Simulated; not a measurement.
# SmSbTe: which magnetic order is lowest, part 3 of 3

Wanted: the moments of SmSbTe and the energy of each order that was tried.

Plane-wave spin-polarised DFT; first run at PBE with U = 6 eV on Sm f; each input names its own settings.

So far, largest site moment (μB): step 2 (run 1 (ferro ++)) 5.79; step 3 (order 2, typed as antiferro +−) 5.80; step 4 (order 3, typed as antiferro q=(1/2,1/2,0) +−+−) 5.80; step 6 (order 5, typed as antiferro q=(0,0,1/2) +−+−) 5.79; step 7 (start 6: antiferro q=(0,0,1/2) +−−+) 5.79.

In doubt: a part-filled 4f shell, where there is one, can sit in one of many states (step 8), so energies may not be the lowest and differences between runs may mislead; couplings from runs with rigid moments are approximate, which bears on exchange couplings and what follows from them; derivatives with an open 4f shell can jump between states (in some of the runs), which bears on exchange couplings and what follows from them.

### Step 8. Run 7 (ferro ++)

Level of this step: PBE with U = 6 eV on Sm f; plane-wave spin-polarised DFT, collinear, default PAW files, self-consistent single point.

The same order again, its shells started from the orbital state of the lowest run.

input.yaml reads:

```yaml
crystal:
  lattice:
    - [4.31000974, 0.0, 0.0]
    - [0.0, 4.31000974, 0.0]
    - [0.0, 0.0, 9.49618131]
  atoms:
    - { symbol: Sm, position: [0.0, 0.5, 0.72523585], spin: 5.0 }
    - { symbol: Sm, position: [0.5, 0.0, 0.27476415], spin: 5.0 }
    - { symbol: Sb, position: [0.0, 0.0, 0.0] }
    - { symbol: Sb, position: [0.5, 0.5, 0.0] }
    - { symbol: Te, position: [0.0, 0.5, 0.37536694] }
    - { symbol: Te, position: [0.5, 0.0, 0.62463306] }
magnetization:
  spin_polarized: true
kpoints:
  mp_grid: { grid: [6, 6, 4] }
hamiltonian:
  xc: pbe
  hubbard:
    occupation_matrices:
      a0_more:
        matrix:
          - [0.9777, 0.0, 0.0, 0.0, 0.0, 0.0, 0.0]
          - [0.0, 0.9775, 0.0, 0.0, 0.0, -0.0217, 0.0]
          - [0.0, 0.0, 0.9775, 0.0, 0.0, 0.0, 0.0217]
          - [0.0, 0.0, 0.0, 0.0024, 0.0, 0.0, 0.0]
          - [0.0, 0.0, 0.0, 0.0, 0.9945, 0.0, 0.0]
          - [0.0, -0.0217, 0.0, 0.0, 0.0, 0.9668, 0.0]
          - [0.0, 0.0, 0.0217, 0.0, 0.0, 0.0, 0.9668]
      a0_less:
        matrix:
          - [0.0026, 0.0, 0.0, 0.0, 0.0, 0.0, 0.0]
          - [0.0, 0.0027, 0.0, 0.0, 0.0, 0.0006, 0.0]
          - [0.0, 0.0, 0.0027, 0.0, 0.0, 0.0, -0.0006]
          - [0.0, 0.0, 0.0, 0.002, 0.0, 0.0, 0.0]
          - [0.0, 0.0, 0.0, 0.0, 0.0027, 0.0, 0.0]
          - [0.0, 0.0006, 0.0, 0.0, 0.0, 0.0025, 0.0]
          - [0.0, 0.0, -0.0006, 0.0, 0.0, 0.0, 0.0025]
      a1_more:
        matrix:
          - [0.9777, 0.0, 0.0, 0.0, 0.0, 0.0, 0.0]
          - [0.0, 0.9775, 0.0, 0.0, 0.0, -0.0217, 0.0]
          - [0.0, 0.0, 0.9775, 0.0, 0.0, 0.0, 0.0217]
          - [0.0, 0.0, 0.0, 0.0024, 0.0, 0.0, 0.0]
          - [0.0, 0.0, 0.0, 0.0, 0.9945, 0.0, 0.0]
          - [0.0, -0.0217, 0.0, 0.0, 0.0, 0.9668, 0.0]
          - [0.0, 0.0, 0.0217, 0.0, 0.0, 0.0, 0.9668]
      a1_less:
        matrix:
          - [0.0026, 0.0, 0.0, 0.0, 0.0, 0.0, 0.0]
          - [0.0, 0.0027, 0.0, 0.0, 0.0, 0.0006, 0.0]
          - [0.0, 0.0, 0.0027, 0.0, 0.0, 0.0, -0.0006]
          - [0.0, 0.0, 0.0, 0.002, 0.0, 0.0, 0.0]
          - [0.0, 0.0, 0.0, 0.0, 0.0027, 0.0, 0.0]
          - [0.0, 0.0006, 0.0, 0.0, 0.0, 0.0025, 0.0]
          - [0.0, 0.0, -0.0006, 0.0, 0.0, 0.0, 0.0025]
    sites:
      - { site: 0, l: f, u_eff: 6.0, starting_ns: [{ spin: up, occupation_matrix: a0_more }, { spin: down, occupation_matrix: a0_less }] }
      - { site: 1, l: f, u_eff: 6.0, starting_ns: [{ spin: up, occupation_matrix: a1_more }, { spin: down, occupation_matrix: a1_less }] }
scf:
  occupations: { method: fermi_dirac, width: 0.02 }
  lower_state_search: "off"
checkpoint:
  write: ground.run
  compress: false
  write_wavefunctions: false
  write_every: 100000
```

Command:

```
dft run input.yaml --threads 4 --pin off --max-ram 8192MiB --backend cpu --events-out ev --progress --plain --runs-dir out
```

Numbers of over 12 decimals in the logs are rounded to 6 here.

The log of the run:

```text
[...]
Crystal: 6 atoms, lattice volume = 176.403 Å³
Basis set: ecut = 420 eV, 3455 PW (Γ)
Bands: 63, of which v1, the nominal top of the filled ones, is band 47 counted from 1 (46 counted from 0)
Symmetry: 16 space group operations
[...]
k-points: 30 of 144
[...]
Starting moments: Σ|m| = 10 μB on 2 of 6 sites
[...]
Free energy (F): -43422.114673 eV
[...]
Internal energy: -43422.107838 eV  (E = F + TS)
E sigma→0 (E₀):  -43422.111256 eV
Entropy (-TS):   -0.006835 eV (-1.139 meV/atom)
Fermi energy:    10.644303 eV
[...]
--- Specified on-site occupations, and those of the state reported ---
  electrons in the specified blocks: 11.7618 specified, 11.7712 found
[...]
Occupation matrices written to <dir>
[key lines of the parts left out:]
SCF converged after 20 iterations
Magnetization: 11.5089 μB (52.7545 up, 41.2455 down)
```

Elapsed: 24 s, on 4 threads of Arm Neoverse V1, shared host; peak memory 1 GiB.

The run ends ferromagnetic, with moments up to 5.79 μB.

It ends on the same state as the earlier run of this order.

### Step 9. The states side by side

Lowest of the starts tried; no proof of the ground state. Ranking, by row:

```
                 typed order        final state  order kept  energy over the lowest (meV an atom)  energy (meV a magnetic atom)  largest moment (μB)  net moment (μB a cell)  atoms
                antiferro +-  antiferromagnetic         yes                                     0                             0                  5.8                       0      6
  antiferro q=(0,0,1/2) +--+  antiferromagnetic         yes                                 0.993                         2.978                5.795                       0     12
                    ferro ++      ferromagnetic         yes                                 2.124                         6.373                5.789                   11.51      6
antiferro q=(1/2,1/2,0) +-+-  antiferromagnetic         yes                                  2.33                         6.989                5.798                       0     12
  antiferro q=(0,0,1/2) +-+-  antiferromagnetic         yes                                 3.042                         9.125                5.794                       0     12
```

### Step 10. Do the couplings give these energies?

Couplings from a run on the lowest state (rigid moments), the nearest shells, then any above a tenth of the largest J:

```
 pair  distance (Å)  mean J (meV)  range within the shell (meV)
Sm–Sm          4.31         0.318                             0
Sm–Sm          5.25       -0.0310                             0
Sm–Sm          6.04        -0.178                             0
Sm–Sm          6.10        0.0791                             0
Sm–Sm          8.05        -0.197                             0
Sm–Sm          8.58       -0.0598                             0
Sm–Sm          8.62        0.0387                             0
Sm–Sm          9.50        0.0202                             0
Sm–Sm         10.09        -0.278                             0
```

With E = −Σ J e·e over ordered pairs, summed pair by pair out to 11.28 Å, the orders cost (meV a magnetic atom):

```
                 typed order  self-consistent  from the couplings
                antiferro +-              0.0                 0.0
  antiferro q=(0,0,1/2) +--+              3.0                 2.8
                    ferro ++              6.4                 7.9
antiferro q=(1/2,1/2,0) +-+-              7.0                 7.3
  antiferro q=(0,0,1/2) +-+-              9.1                 6.2
```

### Step 11. What came out

| Item | Value |
| --- | --- |
| lowest state found | antiferromagnetic (typed antiferro +−) |
| largest site moment in that state | 5.80 μB |
| net moment a cell in that state | 0 μB |
| next state | antiferromagnetic, 2.98 meV a magnetic atom higher |

What this shows: Of the runs that finished, the antiferromagnetic state from the start «antiferro +−» lies lowest, with moments up to 5.80 μB, 3.0 meV a magnetic atom below the next, another antiferromagnetic state. The moments on Sm change by no more than 1 % between the orders, so they keep their size. The couplings rank the orders otherwise than the self-consistent runs; why was not tested. Not in the ranking, since the run did not finish: «antiferro q=(0,1/2,0) +−+−». These are free energies at a smearing of 0.02 eV; extrapolated to zero width the step to the next state is 3.52 meV a magnetic atom.

**Limits.** Only free energies at a smearing of 0.02 eV are compared; with states at the Fermi level the differences shift at zero width. Only 5 distinct collinear end states were compared; further patterns, canted and longer-period orders are not in the ranking. The cell is a computed entry of a database, at its computed volume; whether it is the phase that this substance takes at low temperature was not checked, so the results belong to this structure alone. The program's own search for lower states was off in the run that this rests on. Compounds of Ce, Sm and Yb can be of mixed valence; a U then imposes a local moment that the real crystal need not have. Open f shells have many stationary orbital fillings and no spin–orbit coupling acts here, so the state need not be the lowest and spin-only moments miss the orbital part.

[Logs and program files are shortened in this print: banners, set-up blocks, solver, clock and traceback lines can be left out without a mark of their own.]

[Logs are printed without paths, hosts, clocks, repeated set-up lines and the standing remarks that a program may print on its own settings, such as how far it seeks lower states.]

[Hosts, paths, dates, database ids (printed as entryN), source tags and the programs' standing remarks are cut or masked in the printed files.]

[Where a cell is said to come from a database of computed structures, the database is the Materials Project.]
